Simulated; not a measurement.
# Charge state +2 of Mg_i (void) in SiC (F-43m), part 2 of 2

Wanted: the geometry of Mg_i (void) at charge +2 in SiC (F-43m), and the states that it brings. We take a cell of 54 host atoms with 1 Mg put in.

Plane-wave PAW DFT, r2SCAN; relaxation and single points of a defect supercell at fixed charge in a uniform background.

So far: The starting structure; Relaxing the atoms, r2SCAN.

**3. Single point**

Level of this step: plane-wave PAW DFT, r2SCAN; single point of a charged defect supercell on the structure relaxed with r2SCAN; PAW set soft_1.

This run also reports how far each state near the gap is spread.

File qp2.point/input.yaml:

```yaml
crystal:
  checkpoint: "../qp2.relax.run"
  host: checkpoint
total_charge: 2
basis:
  ecutwfc: 500
  xc_grid: 2
hamiltonian:
  xc: r2scan
  pseudopotentials: { kind: paw, paw: { folder: soft_1 } }
kpoints:
  mp_grid: { grid: [2, 2, 2], shift: [0.5, 0.5, 0.5] }
scf:
  occupations: { method: fixed }
  max_iter: 80
output:
  forces: true
  eigenvalues: true
  charged_corrections:
    epsilon: 7.06
    static_epsilon: 10.43
    defect_position: [0.25, 0.25, 0.916667]
  eigenstates: { localisation: true }
  populations: true
  band_densities: [{ bands: [v1, v1] }, { bands: [c1, c1] }]
  write_density: true
  write_potential: true
  volumetric_format: npy
  elf: true
checkpoint:
  read: "../qp2.relax.run"
  write: "../qp2.point.run"
  compress: false
  write_wavefunctions: false
  write_every: 100000
```

The run is started by

```bash
> dft run input.yaml --threads 4 --pin off --max-ram 7536MiB --backend cpu --events-out ev --progress --plain --runs-dir out
```

Numbers of over 12 decimals in the logs are rounded to 6 here.

Log:

```text
[...]
crystal.checkpoint: the structure is that of <dir>, a `relax` run, at its step 5: its result, under r2scan at a charge of 2 e; 55 atoms read, 0 with a starting moment; crystal.structure_sha256 for this input is
[...]
Crystal: 55 atoms, lattice volume = 558.142 Å³
Basis set: ecut = 500 eV, 14163 PW (Γ), exchange–correlation on 144×144×144 points (8 copies of the dense FFT grid, shifted against one another)
Bands: 167, of which v1, the nominal top of the filled ones, is band 112 counted from 1 (111 counted from 0)
Symmetry: 1 space group operations
[...]
k-points: 4 of 8 (time reversal used)
[...]
SCF iter   1: F=—  HF=-26007.407256 eV  |F-HF|=—  |Δ(HF+E_count)|=         —  Δρ=6.92e-7  dr2=2.45e-9  dr2_τ=1.37e-10  ethr=3.46e-12  ⟨swp⟩=3.0  Hψ=1571  notcnv=0
[...]
SCF iter   2: F=-26007.407256 eV  HF=-26007.407256 eV  |F-HF|=6.00e-10  |Δ(HF+E_count)|=  9.82e-10  Δρ=4.34e-7  dr2=9.29e-10  dr2_τ=1.85e-11  ethr=1.09e-12  ⟨swp⟩=7.0  Hψ=3147  notcnv=0
SCF 1 converged in 2 iterations: F = -26007.407256 eV  dr2 = 9.29e-10
[...]
SCF converged after 2 iterations
Free energy (F): -26007.407256 eV
[...]
Internal energy: -26007.407256 eV  (E = F + TS)
E sigma→0 (E₀):  -26007.407256 eV
Fermi energy:    9.583540 eV
[...]
--- Forces (eV/Å), atoms counted from 1 ---
  atom   1  Si    -0.00167731    -0.00106156    -0.00368540
  atom   2  C      0.00145900     0.00060761     0.00283070
  [... 4 atoms left out ...]
  atom   7  Si    -0.00159044    -0.00565770    -0.00314586
  atom   8  C     -0.00010006     0.00294193     0.00190725
  [... 3 atoms left out ...]
  atom  12  C      0.00194409     0.00461112     0.00367226
  [... 6 atoms left out ...]
  atom  19  Si    -0.00395375    -0.00267562     0.00138728
  atom  20  C      0.00039108    -0.00099515     0.00209271
  [... 3 atoms left out ...]
  atom  24  C      0.00488385     0.00029844     0.00166449
  atom  25  Si     0.00128052     0.00372843     0.00216056
  [... 3 atoms left out ...]
  atom  29  Si    -0.00405871    -0.00255928    -0.00622798
  atom  30  C      0.00321644     0.00202099     0.00115642
  [... 24 atoms left out ...]
  atom  55  Mg    -0.00316943    -0.00276023    -0.00167774
  max |Σ_I F_I| component: 3.10e-3 eV/Å
--- Charged-cell corrections in eV (Makov–Payne, q = +2.000 e, ε = 7.060 of the electrons, 10.430 with the ions) ---
[...]
E_corr1          = +1.430985  (monopole, q²α_M/2εL)
  F Makov-Payne    = n/a  (the rows are of the electrons' constant alone; dft place-levels tells what screens the charge)
[...]
--- Band table (eV) ---
[...]
[... further k-points left out ...]
--- Löwdin populations: 55 sites ---
  site symbol       q [e]
     0     Si      2.9316
     1      C      5.0003
  [... 4 atoms left out ...]
     6     Si      3.0584
     7      C      5.0004
  [... 3 atoms left out ...]
    11      C      5.0003
  [... 6 atoms left out ...]
    18     Si      3.0584
    19      C      5.0005
  [... 3 atoms left out ...]
    23      C      5.0003
    24     Si      3.0592
  [... 3 atoms left out ...]
    28     Si      3.0585
    29      C      5.0005
  [... 24 atoms left out ...]
    54     Mg      8.2454
  spilling = 0.010039 (of n_electrons = 224.000000)
--- Band densities, each state counted as filled ---
  window                                       electrons  max residual (eV)  cut levels
  bands: [v1, v1]                               2.000000             3.2e-9           1
  bands: [c1, c1]                               2.000000             9.0e-5           1
```

The job ended after 28 s (4 threads of Arm Neoverse V1, shared host; peak memory 2.4 GiB).

From eigenstates.tsv, first k-point; energies on the run's zero. The participation number counts the atoms that a state is spread over, of 55; bands count from 0.

```
spin  band  energy (eV)  occupation  participation  largest share on  share
both   106        8.838        2.00           35.9               C10   0.04
both   107        8.950        2.00           35.2                C6   0.06
both   108        9.032        2.00           40.5                C6   0.04
both   109        9.032        2.00           40.5                C6   0.04
both   110        9.583        2.00           37.1               C42   0.05
both   111        9.584        2.00           37.1               C18   0.05
both   112       12.340        0.00           46.9              Si29   0.04
both   113       12.340        0.00           46.9              Si19   0.04
both   114       12.587        0.00           49.3              Si27   0.03
both   115       13.082        0.00           42.1              Si19   0.05
both   116       13.082        0.00           42.1              Si29   0.05
```

Under r2SCAN at the first k-point of a 2×2×2 shifted mesh, the highest filled state is spread over 37 of 55 atoms, and the lowest empty one, 2.76 eV above it, is spread over 47 of 55 atoms.

Löwdin populations of the atoms near the centre, and their excess over far atoms of the same element, which can also hold differences between inequivalent host sites (the log counts sites from 0):

```
atom  distance from the centre (Å)  electrons  excess
Mg55                          0.01      8.245       -
Si25                          2.12      3.059   0.152
Si29                          2.13      3.058   0.152
Si19                          2.13      3.058   0.152
 Si7                          2.13      3.058   0.152
 C30                          2.17      5.000   0.043
 C20                          2.17      5.001   0.043
  C8                          2.17      5.000   0.043
```

Smooth density of the highest filled band in the ac plane at fractional y = 0.250, through the centre, with atoms of Mg within 0.45 Å of it.

Values in units of 1e-3 Å⁻³, 13 rows by 16 columns, each cell a mean:
```
1.1 1.2 0.6 0.3 0.6 0.9 1.5 0.8 0.2 0.1 0.6 1.9 1.5 0.4 0.1 0.2
0.2 0.7 0.9 0.5 0.3 0.3 0.7 0.9 0.4 0.1 0.2 0.5 1.0 0.7 0.1 0.1
1.2 0.6 1.4 0.9 0.7 1.0 0.6 1.2 1.2 0.8 1.6 0.9 0.8 1.4 0.6 1.2
7.6 2.6 0.5 0.4 0.8 3.1 1.9 0.4 0.7 1.1 5.7 6.4 1.3 0.6 0.7 3.5
5.1 3.9 0.8 0.1 0.2 2.1 3.0 0.9 0.2 0.2 2.3 5.6 2.7 0.5 0.2 1.1
0.5 0.9 0.6 0.1 0.1 0.2 0.5 0.4 0.1 0.0 0.2 0.7 0.9 0.4 0.1 0.1
0.6 0.8 1.4 0.8 0.5 0.6 0.2 0.4 0.3 0.3 0.6 0.5 1.1 1.2 0.4 0.7
5.0 1.3 0.7 0.8 1.3 3.6 1.7 0.3 0.4 0.8 3.2 2.3 0.6 0.9 0.8 3.1
7.7 4.8 0.9 0.3 0.7 4.1 4.4 1.2 0.2 0.4 2.8 5.1 2.0 0.5 0.3 2.1
1.1 1.6 0.6 0.1 0.1 0.6 1.3 0.7 0.2 0.0 0.3 1.1 0.9 0.3 0.0 0.2
0.4 1.0 1.2 0.4 0.2 0.3 0.3 0.5 0.3 0.2 0.3 0.3 0.4 0.3 0.1 0.2
1.2 0.5 1.1 0.8 0.9 1.7 0.6 0.3 0.4 0.8 2.1 1.3 0.3 0.3 0.4 1.4
4.1 1.8 0.6 0.5 0.9 3.3 3.1 0.7 0.3 0.7 3.8 5.3 1.7 0.3 0.3 2.0
```
Columns run along a (9.2 Å), rows up along c (9.2 Å). Atoms in or near the plane, at fractional coordinates: Mg at (0.25, 0.92).

Smooth density of the lowest empty band in the ac plane at fractional y = 0.250, through the centre, with atoms of Mg within 0.45 Å of it.

Ten steps, logarithmic in the rise over the least value, from '0' (0.01 × 1e-2 Å⁻³) to '9' (1.45 × 1e-2 Å⁻³), each cell a mean:
```
87676556776899999866789999
87666565566789999875689999
87556555555578999875468999
86445665554346888864246888
76313566664203678764014688
75323556664323456753223567
43566677654666666544556666
64678888865788888756777787
76788999987899999866788888
86678999998899999875678888
76457899987789999875567888
76335789886567899874246788
75302578875325788874024678
75323456764334567763223567
54455666544566676644566666
64677788755778888756788888
86688899876788889876899999
86678999986788998876799999
86457899986568898875589999
86435799986446888875368999
86303679987314688874136899
76323467876544567764246788
44444566655677776544567887
65665567766899888745788998
```
Columns run along a (9.2 Å), rows up along c (9.2 Å). Atoms in or near the plane, at fractional coordinates: Mg at (0.25, 0.92).

Electrostatic potential energy in the ac plane at fractional y = 0.250, through the centre, with atoms of Mg within 0.45 Å of it. With pseudopotentials it is smooth inside the atoms' cores, unlike the true potential.

Ten even steps from '_' (-22 eV) to '@' (13 eV), each cell a mean:
```
********::____..++******##%%@@@@%%**--::++%%@@@@%%##
%%%%%%##--______..##%%%%%%@@@@@@@@%%######%%@@@@@@@@
@@@@@@%%##..______++%%@@@@@@@@@@@@@@@@@@@@@@@@@@@@@@
@@@@@@@@@@##--....**%%@@@@@@@@@@@@@@@@@@@@@@@@@@@@@@
%%@@@@@@@@@@##****##%%@@@@@@@@%%####%%@@@@@@@@@@%%##
==**%%@@@@@@%%##**##%%@@@@@@@@%%++==++%%@@@@@@@@##==
__..**%%@@@@@@##++==++%%@@@@@@%%==____==%%@@@@@@##::
____--##@@@@@@##==..::++%%@@@@%%**::__..**%%@@@@%%==
++--==##%%@@@@%%**--::==##@@@@@@%%**----**%%@@@@@@##
%%####%%@@@@@@@@%%##++**##%%@@@@@@%%######%%@@@@@@@@
@@@@@@@@@@@@@@@@@@@@%%%%%%@@@@@@@@@@@@@@@@@@@@@@@@@@
@@@@@@@@@@@@@@@@@@@@@@@@@@@@@@@@@@@@@@@@@@@@@@@@@@@@
%%@@@@@@@@@@%%####%%@@@@@@@@@@%%####%%@@@@@@@@@@%%##
--**%%@@@@@@%%**--==##@@@@@@@@%%++--++##@@@@@@@@##==
__..++%%@@@@%%++..__::##@@@@@@%%==____==%%@@@@@@##::
..__--##@@@@@@##--____++%%@@@@%%**::__..**%%@@@@%%++
++--==##%%@@@@%%**==--++##@@@@@@%%**----**%%@@@@@@%%
%%####%%@@@@@@@@%%%%####%%@@@@@@@@%%%%####%%@@@@@@@@
@@@@@@@@@@@@@@@@@@@@@@@@@@@@@@@@@@@@@@@@@@@@@@@@@@@@
@@@@@@@@@@@@@@@@%%@@@@@@@@@@@@@@@@@@@@@@@@@@@@@@%%@@
%%@@@@@@@@@@@@%%####%%@@@@@@@@%%##%%%%@@@@@@@@%%####
++##@@@@@@@@%%##++--++%%@@@@@@%%++==++%%@@@@@@%%++--
..==##%%%%%%%%##==..::++%%@@@@%%==____==%%@@@@%%++..
::--**##++--==****--::==##%%@@%%**..__..**%%@@%%##==
```
Columns run along a (9.2 Å; values clipped at the 3rd and 97th percentile), rows up along c (9.2 Å). Atoms in or near the plane, at fractional coordinates: Mg at (0.25, 0.92).

From the caveats of place-levels on the r2SCAN run of this state at a 2×2×2 shifted mesh, each cut to its opening words:

- charge +2: how wide its charge is, is not read beside other atoms or cores, and a band state would take no correction
- charge +2: its alignment with the host at atomic sites is doubtful: the mean over the far sites moves by -0.2138 eV from their farther parts to their nearer, more than [...]

**4. What came out**

```
charge                                                                 : +2
total moment                                                           : none, the run has no spin polarisation
energy gained in the first finished relaxation of this state as set up : 7.81 eV, from the start as set up
largest displacement from the places given at the start                : 0.24 Å
neighbours of Mg55                                                     : Si 2.13, Si 2.13, Si 2.13, Si 2.13, C 2.17, C 2.17, C 2.18, C 2.18, C 2.18, C 2.18 Å
correction by place-levels, image charge and alignment (r2SCAN)        : 1.45 eV
highest filled state at the first k-point                              : spread over 37 of 55 atoms
lowest empty state at the first k-point                                : 2.76 eV above it, spread over 47 of 55 atoms
```

**Reading.** At charge +2 the cell relaxes by 7.81 eV from its start (a figure that depends in part on that start) in its first finished relaxation; after the last one (r2SCAN) atoms stand up to 0.24 Å from the places given at the start; at the first k-point the highest filled state is spread over 37 of 55 atoms and the lowest empty one lies 2.76 eV above it. place-levels (r2SCAN) holds charge +2 at 0 μB, and puts (+2/+1) at 1.61 eV above the valence top, with a gap of 1.71 eV. The energy fell by 7.805 eV from the randomly displaced start; against the sites as typed, Si25 ends farthest off, by 0.24 Å, once the mean shift is taken out. Keep in mind: r2SCAN makes the gap too small and tends to spread out bound carriers.

[Logs are printed without paths, hosts, clocks, repeated set-up lines and the standing remarks that a program may print on its own settings, such as how far it seeks lower states.]

[Hosts, paths, dates, database ids (printed as entryN), source tags and the programs' standing remarks are cut or masked in the printed files.]

[A defect's name tells the site on which it was built; relaxed atoms can leave that site.]

[For some hosts the program warned that the k-mesh of the response run may be too coarse for force constants and the static dielectric constant; such warnings are not shown here.]
